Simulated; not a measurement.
# Effective band structure of Li2MnSnS4, part 3 of 3

Aim: the bands of Li2MnSnS4 unfolded onto the small cell's zone, to see what the superstructure does to them. Spin–orbit coupling is left out of the bands unless a step names it.

DFT, LDA, plane-wave PAW, default files, scalar-relativistic.

So far: Set-up; Effective bands.

In doubt: warnings of the run leave room for a lower electronic state, so energies may not be the lowest and differences between runs may mislead.

## Step 2: Effective bands (continued)

Broadened DOS, unweighted empty DOS against E, zero at the Fermi level; read off at these points:

```
E (eV)  broadened DOS, unweighted empty DOS (states/eV/cell)
 -0.93                                                     0
 -0.72                                                     0
 -0.53                                                     0
 -0.42                                                1.7e-5
 -0.23                                                7.9e-4
 -0.03                                                0.0169
  0.17                                                 0.170
  0.38                                                 0.838
  0.47                                                  1.45
  0.68                                                  2.80
  0.88                                                  3.70
  1.07                                                  5.43
  1.27                                                  9.48
  1.38                                                  11.7
  1.57                                                  13.9
  1.77                                                  11.4
  1.98                                                  6.74
  2.08                                                  5.19
  2.27                                                  3.50
  2.48                                                  1.94
  2.67                                                  1.12
  2.88                                                  2.23
  2.98                                                  3.44
  3.17                                                  6.41
  3.38                                                  9.05
  3.58                                                  10.5
  3.67                                                  10.6
  3.77                                                  10.3
  3.88                                                  9.78
  4.08                                                  7.91
  4.28                                                  6.00
```

The spectra weight each projected shell by its atomic cross section (Dirac–Hartree–Slater) and angular factor, for unpolarised light with the analyser at 60° from the beam. Broadening, on top of any smearing of the DOS itself: a Gaussian of 0.45 eV and a Lorentzian of 0.05 eV plus 0 times the binding energy (full widths), Fermi edge at 300 K. Curves are cut 10 eV under the photon energy, above any shell that the free atom's threshold puts out of reach, or at the lower edge of the window: 11.2 eV at 21.2 eV, 23.6 eV at 60 eV, 23.6 eV at 400 eV, 23.6 eV at 1486.7 eV and 23.6 eV at 5414.7 eV. A star in tables and legends marks shells that hold the states left over by the projection (0.8 % of the filled ones), a stand-in for orbitals that the files don't project on. Dipole terms alone, which is rough above 3 keV; no background, satellites or final-state effects.

Share of each shell in the spectrum's area (%), by photon energy:

```
shell  21.2 eV  60 eV  400 eV  1486.7 eV  5414.7 eV
Sn 5s      0.0    0.1     0.7        1.5        5.7
Sn 5p      3.2    0.1     0.6        1.4        3.7
Sn 4d      0.0   75.7    55.7       70.5       57.1
Mn 3d     20.1   14.1    13.6        2.9        0.7
 S 3s      0.0    2.8    10.0       13.8       26.4
 S 3p     75.6    7.0    19.1        9.5        5.5
```

## Step 3: Other settings

This step: DFT, LDA, plane-wave PAW, default files, scalar-relativistic; changed: scf.eigensolver.kind = "davidson", basis.precision = "f64", basis.xc_grid = 3.

Some settings are changed to see whether the read-outs move.

Contents of input.yaml:

```yaml
crystal:
  lattice:
    - [6.4409314763, 0.0, 0.0]
    - [0.0, 6.82269206, 0.0]
    - [-6.412138543, 0.0, 7.9752581624]
  atoms:
    - { symbol: Sn, position: [0.33385117, 0.170206115, 0.72761437] }
    - { symbol: Sn, position: [0.33385117, 0.829793885, 0.22761437] }
    - { symbol: Mn, position: [0.58199598, 0.671730655, 0.97500056], spin: 4.0 }
    - { symbol: Mn, position: [0.58199598, 0.328269345, 0.47500056], spin: 4.0 }
    - { symbol: S, position: [0.95716774, 0.175451055, 0.72504291] }
    - { symbol: S, position: [0.95716774, 0.824548945, 0.22504291] }
    - { symbol: S, position: [0.21277242, 0.331922355, 0.4798161] }
    - { symbol: S, position: [0.21277242, 0.668077645, 0.9798161] }
    - { symbol: S, position: [0.70192498, 0.336896795, 0.9743106] }
    - { symbol: S, position: [0.70192498, 0.663103205, 0.4743106] }
    - { symbol: S, position: [0.45669693, 0.838248805, 0.72730347] }
    - { symbol: S, position: [0.45669693, 0.161751195, 0.22730347] }
    - { symbol: Li, position: [0.08341079, 0.332464695, 0.97764947] }
    - { symbol: Li, position: [0.08341079, 0.667535305, 0.47764947] }
    - { symbol: Li, position: [0.83725248, 0.837518695, 0.72836517] }
    - { symbol: Li, position: [0.83725248, 0.162481305, 0.22836517] }
magnetization:
  spin_polarized: true
kpoints:
  mp_grid: { grid: [8, 6, 4] }
scf:
  occupations: { method: fermi_dirac, width: 0.05 }
  n_extra_bands: 18
  eigensolver: { kind: davidson }
hamiltonian:
  xc: lda
  pseudopotentials: { kind: paw }
output:
  forces: true
  stress: true
  eigenstates:
    kpoints:
      - [0.0, 0.0, 0.0]
      - [0.000738, 0.1234635, 0.252335]
      - [0.001476, 0.246927, -0.49533]
      - [0.002214, 0.3703905, -0.242995]
      - [0.002952, 0.493854, 0.00934]
      - [0.0034375, 0.243863, 0.1755025]
      # [... 10 more points ...]
      - [-0.496566, 0.243863, -0.324494]
      - [-0.49608, -0.006128, -0.158332]
    e_range: [-9.0, 4.0]
    unfold: { supercell_matrix: [[0, 0, 1], [1, -1, 0], [2, 2, -1]] }
basis:
  precision: f64
  xc_grid: 3
```

Started as:

```bash
$ dft run input.yaml --threads 4 --pin off --max-ram 10240MiB --backend cpu --events-out ev --progress --plain --runs-dir out
```

Numbers of over 12 decimals in the logs are rounded to 6 here.

Log:

```text
[...]
Crystal: 16 atoms, lattice volume = 350.469 Å³
Basis set: ecut = 420 eV, 6881 PW (Γ), exchange–correlation on 135×144×216 points (27 copies of the dense FFT grid, shifted against one another)
Bands: 77, of which v1, the nominal top of the filled ones, is band 59 counted from 1 (58 counted from 0)
Symmetry: 2 space group operations
[...]
k-points: 72 of 192 (time reversal used)
[...]
Starting moments: Σ|m| = 8 μB on 2 of 16 sites
[...]
iter 1 solved again at ethr=2.52e-2 eV; its pass at ethr=1.00e-1 eV (dr2=2.97e1 eV) is discarded
[...]
SCF iter  12: F=-27216.474533 eV  HF=-27216.474533 eV  |F-HF|=1.16e-8  |Δ(HF+E_count)|=   3.45e-9  Δρ=1.04e-6 (↑1.04e-6 ↓7.76e-7)  dr2=1.18e-8  dr2_m=1.22e-10  M=10.000 μB ∫|m|=10.031 μB  ethr=3.16e-11  ⟨swp⟩=3.0  Hψ=22085  notcnv=0  defer=4
SCF 1 converged in 12 iterations: F = -27216.474533 eV  dr2 = 1.18e-8
  Residual-converged pass: ⟨swp⟩=2.5  Hψ=19942  notcnv=0  max |occ|·‖R‖ = 6.6e-6 eV (tolerance 6.7e-6 eV)  dr2=1.16e-8  dr2_m=1.20e-10  dr2_onsite=2.11e-9  max |Δocc| = 2.4e-10
[...]
the search or the solves at the SCF's close may have found levels that the self-consistency loop had missed (the run counts none). By its estimate they hold under 1e-12 electrons; where the run keeps them, the occupations were computed again with them
[...]
NSCF: frozen V_eff on 18 k-points
SCF converged after 12 iterations
Magnetization: 10.0000 μB (64.0000 up, 54.0000 down)
Absolute magnetization: 10.0328 μB (∫|ρ↑−ρ↓|, with the PAW one-centre terms)
[...]
Per-site moments (μB) at R_I (Å): [(0.026832, 0.989892), (0.026832, 0.989892), (3.977515, 0.986982), (3.977515, 0.986982), (0.057180, 0.986982), (0.057180, 0.986982), (0.054575, 0.991504), (0.054575, 0.991504), (0.052060, 0.992289), (0.052060, 0.992289), (0.058941, 0.989892), (0.058941, 0.989892), (0.010601, 0.998289), (0.010601, 0.998289), (0.0094912, 1.005895), (0.0094912, 1.005895)]
Free energy (F): -27216.474533 eV
[...]
Internal energy: -27216.474525 eV  (E = F + TS)
E sigma→0 (E₀):  -27216.474529 eV
Entropy (-TS):   -0.000008 eV (-0.000 meV/atom)
Fermi energy:    4.991593 eV
[...]
--- Forces (eV/Å), atoms counted from 1 ---
  atom   1  Sn    -0.00948889     0.02364640     0.00557131
  atom   2  Sn    -0.00948889    -0.02364640     0.00557131
  atom   3  Mn    -0.00231951    -0.02926840     0.01810456
  atom   4  Mn    -0.00231951     0.02926840     0.01810456
  atom   5  S     -0.16806932     0.15920739    -0.27217061
  atom   6  S     -0.16806932    -0.15920739    -0.27217061
  atom   7  S      0.34424152     0.01600483    -0.04255849
  atom   8  S      0.34424152    -0.01600483    -0.04255849
  atom   9  S     -0.10015391     0.35289591     0.02454290
  atom  10  S     -0.10015391    -0.35289591     0.02454290
  atom  11  S     -0.09239798    -0.21301043     0.28449872
  atom  12  S     -0.09239798     0.21301043     0.28449872
  atom  13  Li     0.01946456    -0.00720835     0.00570758
  atom  14  Li     0.01946456     0.00720835     0.00570758
  atom  15  Li     0.00872416     0.01974890    -0.02369787
  atom  16  Li     0.00872416    -0.01974890    -0.02369787
  max |Σ_I F_I| component: 3.79e-6 eV/Å
--- Stress (GPa, compression-positive) ---
       -2.719424       0.000000       0.007007
        0.000000      -2.696977       0.000000
        0.007007       0.000000      -2.726412
  P = ⅓ Tr σ = -2.7143 GPa (-27.143 kbar)
--- Band table (eV; the first three rows and the last of 144) ---
  k-point 0 ↑: bands = [... 55 lower, 3.3379, 3.3955, 3.4830, 3.8263, 4.1301, 4.2843, 4.4535, 4.4895, ... 14 higher]
  k-point 1 ↑: bands = [... 55 lower, 3.2473, 3.4072, 3.5169, 3.9340, 4.1256, 4.1263, 4.2419, 4.3962, ... 14 higher]
  k-point 2 ↑: bands = [... 55 lower, 3.1355, 3.4898, 3.4898, 3.9620, 3.9620, 4.1893, 4.1893, 4.2659, ... 14 higher]
  k-point 71 ↓: bands = [... 55 lower, 5.5664, 6.2108, 6.2108, 6.3483, 6.3483, 6.6632, 6.6632, 6.8294, ... 14 higher]
```

It took 9.7 min on 4 threads of Arm Neoverse N1, shared host; peak memory 2.1 GiB; 38 min of CPU time.

A(k,E), total, spin up over k along the path and E. Zero: Fermi level.

Ten even steps from '0' (0.01 eV⁻¹) to '9' (3.80 eV⁻¹), each cell a mean:
```
2222321332222243153
0001113000012114510
0000000000000000000
0122000011000222011
2200100101232000100
1000000000100000000
0000000000000000000
9632211216979311111
3464322255342665543
3333443333322233333
2223323322234344444
4654345455454555444
6666667666666655565
1234644432112453445
1223255632123333246
1222321122121012321
0000000000000000000
0000000000000000000
0000000000000000000
1222122111111112122
0000000000000000000
0000000000000000000
```
Columns: k along the path (Å⁻¹) from 0 to 4.44 (not evenly spaced); rows upwards: E (eV) from -8.7 to 3.7.

Peaks of A(k,E) at the labelled points: for each region the eleven nearest the zero at most, each over 6 % of that point's highest, and the highest may be left out; weight and spread sum the levels within three half widths or 0.3 eV, so near peaks share levels. Peaks of the spectral function, the first 40 of 66 rows:

```
point  weight on  E (eV)  A (1/eV)  weight near the peak  rms spread of levels (eV)
    Γ      total   -1.64     3.384                  3.65                      0.118
    Γ      total   -1.52     2.512                 0.666                      0.062
    Γ      total   -1.16     1.317                  0.59                      0.131
    Γ      total   -0.86     3.425                 0.813                      0.077
    Γ      total    -0.7     3.445                 2.809                      0.143
    Γ      total   -0.52     9.262                 2.367                      0.083
    Γ      total    0.92     5.322                 1.189                      0.042
    Γ      total     1.3     5.454                 1.309                      0.066
    Γ      total    1.42     3.898                  1.89                      0.156
    Γ      total    1.62     3.028                  2.04                      0.152
    Γ      total    1.74     5.547                 1.803                      0.129
    M      total   -1.54     2.242                 1.029                      0.161
    M      total   -1.44     2.309                 0.769                      0.124
    M      total   -1.24     2.019                 0.944                      0.206
    M      total   -0.96     1.561                 1.037                      0.196
    M      total    -0.8     3.125                 0.955                      0.122
    M      total   -0.56     1.438                 0.781                      0.094
    M      total    0.42      1.82                 0.273                          0
    M      total    0.98      1.86                 0.554                       0.15
    M      total    1.38     4.713                 1.725                      0.107
    M      total    1.58     4.151                 2.173                      0.155
    M      total     1.7     3.721                 1.925                      0.159
    K      total   -1.88     3.595                 0.871                      0.072
    K      total   -1.54      1.97                 0.663                      0.137
    K      total   -1.48     2.144                  0.45                      0.041
    K      total    -0.9     2.715                  0.88                      0.133
    K      total   -0.64     1.578                 0.726                       0.12
    K      total    1.06     3.455                 1.026                      0.104
    K      total    1.26     3.783                  1.71                      0.171
    K      total    1.46     4.171                 2.319                      0.176
    K      total     1.7     5.624                 1.791                      0.114
    K      total       2     1.808                 1.095                      0.179
    K      total    2.16      1.53                 0.421                      0.075
    A      total   -1.98     11.31                 4.182                      0.146
    A      total   -1.82     7.219                  3.08                      0.135
    A      total   -1.56      2.97                 1.264                      0.118
    A      total   -0.88     3.731                 2.607                       0.08
    A      total   -0.74      9.08                 2.607                       0.08
    A      total   -0.66      8.89                 2.607                       0.08
    A      total    0.66     3.056                 0.466                          0
```

Levels are drawn here with a half width of 0.05 eV, so heights of A(k,E) don't compare between steps with other widths.

## Step 4: What came out

| Property | Result |
| --- | --- |
| least gap of the main run, on its meshes and path | 0.87 eV |
| weight of the stored levels near the edges (6 eV each way at most) held by levels of under half a state | 83 %, in 33.7 levels a point |
| strongest listed peak within 13 eV of the zero, at 1486.7 eV | 12.3 eV binding, mostly S 3s |
| strongest listed peak within 13 eV of the zero, at 21.2 eV | 2.4 eV binding, mostly S 3p |
| Mn 3d centre of the filled part | -2.58 eV (5.5 states an atom) |

What this shows: In Li2MnSnS4, 2 % of the unfolded weight of the stored levels near the edges (6 eV each way at most) lies in levels of weight 0.8 or more, which follow one band of the small cell, and 83 % in levels under 0.5 (counting the strongest levels, 40 or so a point); close or degenerate levels can share a band's weight without a visible splitting, and the cell has a gap of 0.87 eV. At 21.2 eV the valence spectrum has its highest listed peaks within 10.8 eV at 0.8 eV (S 3p), 2.4 eV (S 3p), 3.2 eV (S 3p) and 4.4 eV (S 3p). At 1486.7 eV the valence spectrum has its highest listed peak within 13 eV at 12.3 eV (S 3s), and the deeper Sn 4d line at 22.0 eV is higher still (without the spin–orbit splitting that a measurement shows). The shell named is the one with most of the intensity, cross sections included, not always the one with most states there. In the main run, from 1486.7 eV towards hard X-rays the S 3s share grows by 13 points, as its cross section falls more slowly with photon energy than those of the shells it gains on. The state is magnetic, reached from one typed start; no other magnetic start was tried. The structure comes from a computed Materials Project entry, not from a measurement. Semilocal functionals put filled localised shells such as Sn 4d too near the top of the filled states. Where the gap is narrow, the read-outs count from the Fermi level, which lies inside the gap. The metal moments are parallel here, while many such compounds order antiferromagnetically, which changes gaps and band edges. Spin–orbit coupling is left out, which matters for the heavy atoms here. Semilocal Kohn–Sham gaps are too small. The cell isn't relaxed at this level (forces up to 0.37 eV/Å). The small cell is a construct: the lattice that results if the sites told apart by the superstructure are taken as alike. No such crystal need exist. Point labels of the unfolded spectra are those of the small cell's ideal zone; band tables of other cells use their own zones, and a strained cell shifts the points a little. In an ordered cell, fractional weights come from the new period, which folds the small cell's bands onto each other and mixes them.

[Logs are printed without paths, hosts, clocks, repeated set-up lines and the standing remarks that a program may print on its own settings, such as how far it seeks lower states.]

[Hosts, paths, dates, database ids (printed as entryN), source tags and the programs' standing remarks are cut or masked in the printed files.]

[Maps of the electrostatic potential energy from the program leave out the sawtooth potential of an applied field or a dipole correction, so their vacuum need not be flat; work functions include it.]
